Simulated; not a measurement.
# The (110) face of bcc Cs (4-atom slab): surface electronic structure

Aim: the bands that angle-resolved photoemission would see on the (110) face of bcc Cs (4-atom slab), and the vacuum level. Spin–orbit coupling is left out of the bands unless a step names it.

Main program and level: unnamed code; DFT, PBEsol, plane-wave PAW, default files, scalar-relativistic.

## Step 1: The starting structure

The cell holds 4 atoms: 4 Cs. Its edges and angles: a = 5.254 Å, b = 8.580 Å, c = 25.870 Å, α = 90.0°, β = 90.0°, γ = 144.7°. It derives from Cs. How the cell was made: stoichiometric; both faces alike. Regions: L1, 1 atom (1 Cs); L2, 1 atom (1 Cs); L3, 1 atom (1 Cs); rest, 1 atom (1 Cs). Vacuum lies along c.

## Step 2: Relaxing the atoms

The cut or typed positions aren't at rest, and spectra shift with geometry, so the relaxation comes first. 2 atoms are held to stand for the bulk.

Contents of input.yaml:

```yaml
crystal:
  lattice:
    - [5.2541761248, 0.0, 0.0]
    - [-7.0055681663, 4.9536847565, 0.0]
    - [0.0, 0.0, 25.8700505244]
  atoms:
    - { symbol: Cs, position: [0.0, 0.0, 0.748744209] }
    - { symbol: Cs, position: [0.0, 0.5, 0.582914736] }
    - { symbol: Cs, position: [0.0, 0.0, 0.417085264] }
    - { symbol: Cs, position: [0.0, 0.5, 0.251255791] }
kpoints:
  mp_grid: { grid: [10, 10, 1] }
scf:
  occupations: { method: fermi_dirac, width: 0.05 }
  n_extra_bands: 8
hamiltonian:
  xc: pbesol
  pseudopotentials: { kind: paw }
output:
  forces: true
  write_potential: true
  volumetric_format: []
relax:
  f_tol: 0.03
  max_steps: 45
  constraints: [{ sites: [1, 2] }]
```

Started as:

```sh
$ dft run input.yaml --threads 4 --pin off --max-ram 10240MiB --backend cpu --events-out ev --progress --plain --runs-dir out
```

Numbers of over 12 decimals in the logs are rounded to 6 here.

Output:

```text
scf.n_extra_bands = 8 over 18 filled bands (N_el = 36.0): the run solves 26 bands
Engine: dft, x86_64-unknown-linux-gnu
Pseudopotentials: kind: paw
Pseudopotential: Cs, paw, valence charge 9, recommended cutoff 420 eV (normal), Cs.paw
Functional definition: PBEsol
  exchange = pbesol_x
  correlation = pbesol_c
Crystal: 4 atoms, lattice volume = 673.334 Å³
Basis set: ecut = 420 eV, 13151 PW (Γ), exchange–correlation on 72×120×360 points (8 copies of the dense FFT grid, shifted against one another)
Bands: 26, of which v1, the nominal top of the filled ones, is band 18 counted from 1 (17 counted from 0)
Symmetry: 8 space group operations
Space group: Cmme (ITA 67), of the structure as read, at distance tolerance 8.8e-5 Å
k-points: 31 of 100
Non-local potential: Cs, projectors of the file, l = 0: 3, l = 1: 2, l = 2: 2, l = 3: 2
PAW form: soft (Blöchl's): semilocal exchange-correlation on the pseudo side does not see the compensation charge
PAW frozen core: Cs, regenerated for the run's functional, and the local potential with it (the file was generated under x = pbe(κ = 0.804, μ = 0.219515), c = pbe(β = 0.066725))
PAW one-centre angular grid: Cs, 194 points (default); XC on 64 Gauss nodes
Initial density: superposition of atomic densities (neutral atoms: chi_scale 0, normalization atom), corrected by the library's trained network
Initial wavefunctions: pseudopotential atomic-orbital guess
Functional: x = pbesol(κ = 0.804, μ = 0.123457), c = pbesol(β = 0.046)
SCF iter   1: F=—  HF=-22342.951529 eV  |F-HF|=—  |Δ(HF+E_count)|=         —  Δρ=5.99e-4  dr2=2.15e-2  ethr=1.77e-3  ⟨swp⟩=10.9  Hψ=5154  notcnv=0
preconditioner: auto → LDOS  [metal: Δε(μ)=0.027 eV  Ē_g=1.572 eV  σ=0.050 eV  W_gap=0.14  n_scr=62 (ndim 8)  ℏωp=2.9 eV  f_vac=0.304  D(μ)=5.60/eV (n_scr^D=10)  β→1.0]
SCF iter   2: F=—  HF=-22342.954569 eV  |F-HF|=—  |Δ(HF+E_count)|=   3.04e-3  Δρ=2.03e-4  dr2=1.09e-3  ethr=5.96e-5  ⟨swp⟩=2.8  Hψ=1861  notcnv=0
SCF iter   3: F=—  HF=-22342.954610 eV  |F-HF|=—  |Δ(HF+E_count)|=   4.05e-5  Δρ=1.04e-4  dr2=2.47e-4  ethr=3.02e-6  ⟨swp⟩=2.1  Hψ=1360  notcnv=0
iter 4 did not close the SCF: its close was put off for the readings that it lacked (scf_convergence_deferred on its scf_iter line)
SCF iter   4: F=-22342.954559 eV  HF=-22342.954568 eV  |F-HF|=9.17e-6  |Δ(HF+E_count)|=   4.12e-5  Δρ=2.80e-5  dr2=2.05e-5  ethr=6.87e-7  ⟨swp⟩=2.3  Hψ=1399  notcnv=0
iter 5 did not close the SCF: its close was put off for the readings that it lacked (scf_convergence_deferred on its scf_iter line)
SCF iter   5: F=-22342.954570 eV  HF=-22342.954570 eV  |F-HF|=5.92e-8  |Δ(HF+E_count)|=   1.69e-6  Δρ=8.66e-6  dr2=1.53e-6  ethr=5.68e-8  ⟨swp⟩=2.2  Hψ=1312  notcnv=0
SCF iter   6: F=-22342.954570 eV  HF=-22342.954571 eV  |F-HF|=3.35e-7  |Δ(HF+E_count)|=   4.72e-7  Δρ=2.95e-6  dr2=5.37e-7  ethr=4.26e-9  ⟨swp⟩=10.9  Hψ=6835  notcnv=0
SCF 1 converged in 6 iterations: F = -22342.954570 eV  dr2 = 5.37e-7
  greatest PAW one-centre occupation: 0.931 electrons in one spin orbital (limit 2), on the Cs atom at site 3 (counted from 0), in its partial waves of l = 0
relax step   1: F+E_penalty+E_count = -22342.95457031 eV  Δ(F+E_penalty+E_count) = +0.000e0 eV  max|allowed force component| = 1.131e-2 eV/Å  Δτ_max = 0.0000 Å  (6 SCF iters, dr2 threshold 2.25e-5 eV, accepted)
Initial density: handed on by an earlier stage of this run
Initial wavefunctions: those handed on with the density
iter 1 solved again at ethr=1.50e-9 eV; its pass at ethr=3.10e-3 eV (dr2=5.39e-7 eV) is discarded
SCF iter   1: F=—  HF=-22342.954571 eV  |F-HF|=—  |Δ(HF+E_count)|=         —  Δρ=2.95e-6  dr2=5.39e-7  ethr=1.50e-9  ⟨swp⟩=1.0  Hψ=2356  notcnv=0
preconditioner: auto → LDOS  [metal: Δε(μ)=0.007 eV  Ē_g=1.584 eV  σ=0.050 eV  W_gap=0.03  n_scr=62 (ndim 8)  ℏωp=2.9 eV  f_vac=0.304  D(μ)=5.58/eV (n_scr^D=10)  β→1.0]
SCF iter   2: F=-22342.954571 eV  HF=-22342.954571 eV  |F-HF|=1.67e-8  |Δ(HF+E_count)|=   4.91e-7  Δρ=1.57e-6  dr2=5.58e-8  ethr=2.78e-10  ⟨swp⟩=8.4  Hψ=5320  notcnv=0
SCF 2 converged in 2 iterations: F = -22342.954571 eV  dr2 = 5.58e-8
relax step   2: F+E_penalty+E_count = -22342.95457062 eV  Δ(F+E_penalty+E_count) = -3.111e-7 eV  max|allowed force component| = 1.127e-2 eV/Å  Δτ_max = 0.0000 Å  (2 SCF iters, accepted)
NSCF: frozen V_eff on 31 k-points
the band table was solved once a step of the walk had ended and its energy, with any forces and stress, was formed, with the checks that follow a solve (4958 applications of the Hamiltonian). They found nothing against the state; the energy, forces and stress were not computed again (output.eigenvalues in the input reference)
WARN: The output density's exchange-correlation potential varies sharply where the density is thin. Do not read a vacuum level from v_tot or v_xc, or from such a field of the output density. On a cell that repeats whose density bears no net charge and no dipole along the vacuum's axis use v_es (v_loc + v_h of the components); under efield.dipole_correction with no amplitude use v_es + v_field, which holds any externa [...]
SCF converged after 2 iterations
Free energy (F): -22342.954571 eV
Harris-Foulkes:  -22342.954571 eV  (|F-HF|=1.67e-8)
Internal energy: -22342.909780 eV  (E = F + TS)
E sigma→0 (E₀):  -22342.932175 eV
Entropy (-TS):   -0.044790 eV (-11.198 meV/atom)
Fermi energy:    0.871251 eV
--- Per-component energies (eV) ---
  E_band       = -419.199175
  E_kinetic    = 563.338413
  E_local      = -3982.635458  (includes V_loc(G=0)·N_el)
  E_nonlocal   = 125.140854
  E_hartree    = 1729.369657
  E_xc         = -684.677491
  E_vxc        = -496.384075  (∫ρ·V_xc dr)
  E_paw        = -19934.303357  (= ΣΔE_a)
  E_vpaw       = -87.391933  (= ΣTr[D̂ρ^β])
  E_aug_tail   = -0.000005  (compensation charges beyond the density's cutoff)
  E_ewald      = -159.719033
  E_core_change = 0.576640  (= ΣΔE_core)
  E_smearing   = -0.044790  (= −TS)
  E_closure    = -0.000000  (closes the sum)
  Σ components = -22342.954571   (vs F -22342.954571, Δ=0.00e0)
--- Forces (eV/Å), atoms counted from 1 ---
  atom   1  Cs     0.00000000     0.00000000    -0.01126965
  atom   2  Cs     0.00000000     0.00000000     0.00514508
  atom   3  Cs     0.00000000     0.00000000    -0.00514508
  atom   4  Cs     0.00000000     0.00000000     0.01126965
  max |Σ_I F_I| component: 0.00e0 eV/Å
--- Band table (eV; the first three rows and the last of 31) ---
  k-point 0: bands = [... 14 lower, -9.6644, -9.6642, -0.7417, -0.4398, 0.0440, 0.5885, 1.5778, 1.8047, ... 4 higher]
  k-point 1: bands = [... 14 lower, -9.6698, -9.6685, -0.6572, -0.3581, 0.1238, 0.6709, 1.6028, 1.8358, ... 4 higher]
  k-point 2: bands = [... 14 lower, -9.6771, -9.6717, -0.4134, -0.1248, 0.3480, 0.8987, 1.6654, 1.9142, ... 4 higher]
  k-point 30: bands = [... 14 lower, -9.7295, -9.6853, 0.9973, 1.2744, 1.5222, 1.5296, 1.5387, 1.5895, ... 4 higher]
--- Relaxed structure (2 steps of the walk, 2 accepted, 0 SCFs on fresh bases) ---
  F+E_penalty+E_count = -22342.95457062 eV   max|allowed force component| = 1.127e-2 eV/Å
  atoms:
    - { symbol: Cs, position: [0.0, 0.0, 0.748744] }
    - { symbol: Cs, position: [-1.1102230246251565e-16, 0.5, 0.582914736] }
    - { symbol: Cs, position: [0.0, 0.0, 0.417085] }
    - { symbol: Cs, position: [-1.1102230246251565e-16, 0.5, 0.251255791] }
```

Wall time 11 s (4 threads of Intel Xeon 6975P-C (Granite Rapids), shared host); peak memory 1.3 GiB; 40 s of CPU time.

No atom moved by 0.005 Å in the relaxation.

This step gave:

* free energy: -22342.9546 eV
* energy at zero smearing: -22342.9322 eV
* smearing term TS: 0.04479 eV
* Fermi energy: 0.8713 eV
* symmetry operations: 8
* work function, upper face: 2.100 eV
* work function, lower face: 2.100 eV

## Step 3: Bands by layer

This is the main run. States are solved along the surface zone's path and weighed by where they lie along the normal, since photoemission sees the top layers.

input.yaml, the sections that differ from step 2:

```yaml
kpoints:
  mp_grid: { grid: [12, 12, 1] }
scf:
  occupations: { method: fermi_dirac, width: 0.05 }
  n_extra_bands: 22
output:
  forces: true
  write_potential: true
  volumetric_format: []
  efg: { contact_densities: true }
  dos:
    projected: true
    de: 0.05
    e_range: [-30, 12]
    method: { smearing: { sigma: 0.15, scheme: gaussian } }
  eigenstates:
    kpoints:
      - [0.5, 0.0, 0.0]
      - [0.45833333, 0.0, 0.0]
      - [0.41666667, 0.0, 0.0]
      - [0.375, 0.0, 0.0]
      - [0.33333333, 0.0, 0.0]
      - [0.29166667, 0.0, 0.0]
      # [... 32 more points ...]
      - [0.05, 0.05, 0.0]
      - [0.025, 0.025, 0.0]
    e_range: [-8.0, 4.0]
    unfold:
      supercell_matrix: [[1, 0, 0], [0, 1, 0], [0, 0, 1]]
      layers:
        axis: 3
        edges: [0.096637, 0.334171, 0.417085, 0.582915, 0.665829, 0.903363]
# crystal, hamiltonian: as in step 2
# relax: removed
```

Output:

```text
[...]
Cs: output.efg is read without spin–orbit coupling, which moves field gradients at and beside such atoms by some per cent and up to a factor of two; PAW files take it under magnetization.noncollinear and magnetization.spin_orbit
[...]
Crystal: 4 atoms, lattice volume = 673.334 Å³
Basis set: ecut = 420 eV, 13151 PW (Γ), exchange–correlation on 72×120×360 points (8 copies of the dense FFT grid, shifted against one another)
Bands: 40, of which v1, the nominal top of the filled ones, is band 18 counted from 1 (17 counted from 0)
Symmetry: 8 space group operations
[...]
k-points: 43 of 144
[...]
SCF iter   1: F=—  HF=-22342.952005 eV  |F-HF|=—  |Δ(HF+E_count)|=         —  Δρ=5.91e-4  dr2=1.64e-2  ethr=1.77e-3  ⟨swp⟩=8.8  Hψ=11128  notcnv=0  defer=178
[...]
SCF iter   7: F=-22342.955471 eV  HF=-22342.955471 eV  |F-HF|=1.29e-8  |Δ(HF+E_count)|=   1.60e-9  Δρ=1.01e-6  dr2=3.45e-8  ethr=2.78e-10  ⟨swp⟩=20.7  Hψ=14572  notcnv=0
SCF 1 converged in 7 iterations: F = -22342.955471 eV  dr2 = 3.45e-8
[...]
NSCF: frozen V_eff on 40 k-points
[...]
SCF converged after 7 iterations
Free energy (F): -22342.955471 eV
[...]
Internal energy: -22342.911905 eV  (E = F + TS)
E sigma→0 (E₀):  -22342.933688 eV
Entropy (-TS):   -0.043566 eV (-10.892 meV/atom)
Fermi energy:    0.867319 eV
[...]
--- Forces (eV/Å), atoms counted from 1 ---
  atom   1  Cs     0.00000000     0.00000000    -0.01159273
  atom   2  Cs     0.00000000     0.00000000     0.00483865
  atom   3  Cs     0.00000000     0.00000000    -0.00483865
  atom   4  Cs     0.00000000    -0.00000000     0.01159273
  max |Σ_I F_I| component: 0.00e0 eV/Å
--- PAW observables at the nuclei: V_zz in 10²¹ V/m², potentials from the cell's mean, atoms counted from 1 ---
  atom   1  Cs V_zz =    +1.813871   η = 0.3227   by run symmetry: allowed
            electrostatic potential = -9365.573644 V   contact ρ = 1898014.126007 e/Å³
  atom   2  Cs V_zz =    -0.427367   η = 0.3419   by run symmetry: allowed
            electrostatic potential = -9365.790226 V   contact ρ = 1898012.655339 e/Å³
  atom   3  Cs V_zz =    -0.427367   η = 0.3419   by run symmetry: allowed
            electrostatic potential = -9365.790226 V   contact ρ = 1898012.655339 e/Å³
  atom   4  Cs V_zz =    +1.813871   η = 0.3227   by run symmetry: allowed
            electrostatic potential = -9365.573644 V   contact ρ = 1898014.126007 e/Å³
--- Band table (eV; the first three rows and the last of 43) ---
  k-point 0: bands = [... 14 lower, -9.6639, -9.6637, -0.7410, -0.4395, 0.0445, 0.5890, 1.5778, 1.8048, ... 18 higher]
  k-point 1: bands = [... 14 lower, -9.6678, -9.6671, -0.6821, -0.3826, 0.1002, 0.6465, 1.5955, 1.8267, ... 18 higher]
  k-point 2: bands = [... 14 lower, -9.6750, -9.6705, -0.5103, -0.2174, 0.2599, 0.8100, 1.6420, 1.8858, ... 18 higher]
  k-point 42: bands = [... 14 lower, -9.7289, -9.6847, 0.9979, 1.2747, 1.5228, 1.5300, 1.5393, 1.5899, ... 18 higher]
```

It took 18 s on 4 threads; peak memory 1.8 GiB.

This step gave:

| Quantity | Value |
| --- | --- |
| free energy | -22342.9555 eV |
| energy at zero smearing | -22342.9337 eV |
| smearing term TS | 0.04357 eV |
| Fermi energy | 0.8673 eV |
| zero of energy | Fermi level |
| share of occupied states in no projected shell | 0.0037 of the occupied states in the window |
| DOS at the Fermi level | 5.228 states/eV/cell |
| work function, upper face | 2.103 eV |
| work function, lower face | 2.103 eV |

A(k,E), total over k along the path and E. Zero: Fermi level.

Ten even steps from '_' (0.0 eV⁻¹) to '@' (9.0 eV⁻¹), each cell a mean:
```
########++##@@@@@@@@@@%%%%##****************##@@@@@@@@@@%%%%
**++++**++++++****++----::--==**%%##++++++++++++****++==--::
++==----++++******++==------==**####**======++++******++==--
++**********++++++****++++++****++==++++********++++******++
==**%%%%##++==----==**######**++++++**######++==----==****##
##%%##==--::::::::::--==========--==++**++--::::::::::::====
--::::--::::......::::--++==--::::----==--::::........::--++
______..::::......::::::..::::::::::..__..::::::....::::::::
________..::::::::::::________....________..::::::::::::..__
__________..::::::..________________________..::::::::______
______________..________________________________..__________
____________________________________________________________
____________________________________________________________
____________________________________________________________
____________________________________________________________
____________________________________________________________
____________________________________________________________
____________________________________________________________
____________________________________________________________
____________________________________________________________
____________________________________________________________
____________________________________________________________
```
Columns: k along the path (Å⁻¹) from 0 to 3.9 (not evenly spaced); rows upwards: E (eV) from -7.7 to 3.39.

A(k,E), top over k along the path and E. Zero: Fermi level.

Values in eV⁻¹, 12 rows by 16 columns, each cell a mean:
```
1.59 1.60 1.50 1.85 1.88 1.65 1.34 1.37 1.69 1.66 1.44 1.48 1.80 1.89 1.76 1.38
1.46 1.31 1.32 1.30 1.36 1.22 1.08 1.21 1.53 1.53 1.31 1.27 1.28 1.36 1.28 1.10
1.60 1.99 1.41 1.01 0.96 1.35 1.65 1.60 1.33 1.44 1.78 1.48 1.08 0.92 1.22 1.61
0.81 0.69 0.62 0.39 0.38 0.60 0.95 0.89 0.75 0.79 0.86 0.69 0.41 0.37 0.51 0.88
0.10 0.11 0.47 0.56 0.56 0.53 0.20 0.23 0.34 0.23 0.12 0.41 0.58 0.54 0.59 0.27
0.04 0.04 0.09 0.32 0.33 0.10 0.05 0.05 0.05 0.05 0.04 0.07 0.26 0.37 0.16 0.05
0.02 0.02 0.03 0.04 0.04 0.03 0.02 0.02 0.03 0.02 0.02 0.03 0.04 0.05 0.03 0.03
0.01 0.01 0.02 0.02 0.02 0.02 0.02 0.02 0.02 0.02 0.02 0.02 0.02 0.02 0.02 0.02
0.01 0.01 0.01 0.01 0.01 0.01 0.01 0.01 0.01 0.01 0.01 0.01 0.01 0.01 0.01 0.01
0.01 0.01 0.01 0.01 0.01 0.01 0.01 0.01 0.01 0.01 0.01 0.01 0.01 0.01 0.01 0.01
0.01 0.01 0.01 0.01 0.01 0.01 0.01 0.01 0.01 0.01 0.01 0.01 0.01 0.01 0.01 0.01
0.00 0.00 0.01 0.01 0.01 0.01 0.00 0.00 0.00 0.00 0.00 0.01 0.01 0.01 0.01 0.00
```
Columns: k along the path (Å⁻¹) from 0 to 3.9 (not evenly spaced); rows upwards: E (eV) from -7.7 to 3.39.

A(k,E), middle over k along the path and E. Zero: Fermi level.

Values in eV⁻¹, 12 rows by 16 columns, each cell a mean:
```
1.29 1.29 1.10 1.50 1.58 1.23 0.91 0.91 1.22 1.22 0.94 1.01 1.42 1.61 1.37 0.94
0.88 0.69 0.97 1.26 1.32 0.95 0.65 0.78 1.25 1.20 0.88 0.89 1.21 1.33 1.09 0.69
1.32 1.66 1.20 0.69 0.64 1.09 1.32 1.29 1.07 1.12 1.38 1.26 0.77 0.59 0.95 1.31
0.86 0.75 0.51 0.31 0.31 0.49 0.88 0.81 0.61 0.73 0.92 0.58 0.34 0.29 0.41 0.79
0.10 0.12 0.43 0.43 0.43 0.47 0.23 0.27 0.38 0.28 0.13 0.40 0.45 0.43 0.47 0.30
0.04 0.04 0.10 0.33 0.34 0.12 0.04 0.05 0.05 0.04 0.04 0.07 0.29 0.36 0.19 0.05
0.02 0.02 0.03 0.04 0.04 0.03 0.02 0.02 0.02 0.02 0.02 0.02 0.04 0.05 0.03 0.02
0.01 0.01 0.01 0.02 0.02 0.02 0.01 0.01 0.01 0.01 0.01 0.01 0.02 0.02 0.02 0.01
0.01 0.01 0.01 0.01 0.01 0.01 0.01 0.01 0.01 0.01 0.01 0.01 0.01 0.01 0.01 0.01
0.01 0.01 0.01 0.01 0.01 0.01 0.01 0.01 0.01 0.01 0.01 0.01 0.01 0.01 0.01 0.01
0.00 0.01 0.01 0.01 0.01 0.01 0.01 0.01 0.01 0.01 0.01 0.01 0.01 0.01 0.01 0.01
0.00 0.00 0.00 0.00 0.00 0.00 0.00 0.00 0.00 0.00 0.00 0.00 0.00 0.00 0.00 0.00
```
Columns: k along the path (Å⁻¹) from 0 to 3.9 (not evenly spaced); rows upwards: E (eV) from -7.7 to 3.39.

Peaks of A(k,E) at the labelled points: for each region the eleven nearest the zero at most, each over 6 % of that point's highest, and the highest may be left out; weight and spread sum the levels within three half widths or 0.3 eV, so near peaks share levels. Peaks of the spectral function, the first 40 of 77 rows:

| point | weight on | E (eV) | A (1/eV) | weight near the peak | rms spread of levels (eV) |
| --- | --- | --- | --- | --- | --- |
| (½,0) | total | 0.68 | 8.436 | 7 | 0.222 |
| (½,0) | total | 1.42 | 4.967 | 4 | 0.323 |
| (½,0) | total | 2.08 | 6.131 | 6 | 0.272 |
| (½,0) | total | 2.52 | 5.913 | 7 | 0.31 |
| (½,0) | total | 2.82 | 5.987 | 8 | 0.321 |
| (½,0) | total | 3.24 | 6.932 | 8 | 0.324 |
| (½,0) | top | 0.68 | 1.885 | 1.521 | 0.199 |
| (½,0) | top | 1.4 | 1.936 | 1.219 | 0.199 |
| (½,0) | top | 2.08 | 1.776 | 1.653 | 0.249 |
| (½,0) | top | 2.5 | 1.683 | 1.963 | 0.301 |
| (½,0) | top | 2.8 | 1.509 | 2.213 | 0.336 |
| (½,0) | top | 3.26 | 1.927 | 1.882 | 0.283 |
| (½,0) | middle | 0.18 | 0.92 | 1.418 | 0.234 |
| (½,0) | middle | 0.7 | 2.277 | 1.977 | 0.246 |
| (½,0) | middle | 1.78 | 1.04 | 0.912 | 0.192 |
| (½,0) | middle | 2.12 | 1.161 | 1.378 | 0.311 |
| (½,0) | middle | 2.56 | 1.334 | 1.816 | 0.377 |
| (½,0) | middle | 2.78 | 1.329 | 1.822 | 0.365 |
| (½,0) | middle | 3.14 | 1.275 | 1.586 | 0.351 |
| Γ | total | -1.56 | 2.355 | 2 | 0.151 |
| Γ | total | -1.32 | 2.488 | 3 | 0.324 |
| Γ | total | -0.82 | 2.264 | 3 | 0.42 |
| Γ | total | -0.28 | 2.141 | 2 | 0.272 |
| Γ | total | 0.92 | 3.301 | 3 | 0.238 |
| Γ | total | 1.32 | 3.389 | 5 | 0.349 |
| Γ | total | 1.84 | 6.156 | 7 | 0.335 |
| Γ | total | 2.52 | 6.111 | 7 | 0.352 |
| Γ | total | 3.3 | 10.37 | 9 | 0.173 |
| Γ | top | -1.3 | 0.756 | 0.838 | 0.302 |
| Γ | top | -0.84 | 0.686 | 0.862 | 0.392 |
| Γ | top | -0.28 | 0.457 | 0.508 | 0.262 |
| Γ | top | 0.92 | 1.031 | 0.873 | 0.216 |
| Γ | top | 1.3 | 0.828 | 1.746 | 0.454 |
| Γ | top | 1.82 | 1.707 | 1.597 | 0.285 |
| Γ | top | 2.58 | 1.205 | 1.666 | 0.398 |
| Γ | top | 3.22 | 2.615 | 2.653 | 0.237 |
| Γ | middle | -1.6 | 0.662 | 0.415 | 0.098 |
| Γ | middle | -0.82 | 0.59 | 0.593 | 0.33 |
| Γ | middle | -0.28 | 0.518 | 0.543 | 0.271 |
| Γ | middle | 2.42 | 1.56 | 1.69 | 0.291 |

[end of part 1 of 2]

[Logs are printed without paths, hosts, clocks, repeated set-up lines and the standing remarks that a program may print on its own settings, such as how far it seeks lower states.]

[Hosts, paths, dates, database ids (printed as entryN), source tags and the programs' standing remarks are cut or masked in the printed files.]

[Maps of the electrostatic potential energy from the program leave out the sawtooth potential of an applied field or a dipole correction, so their vacuum need not be flat; work functions include it.]
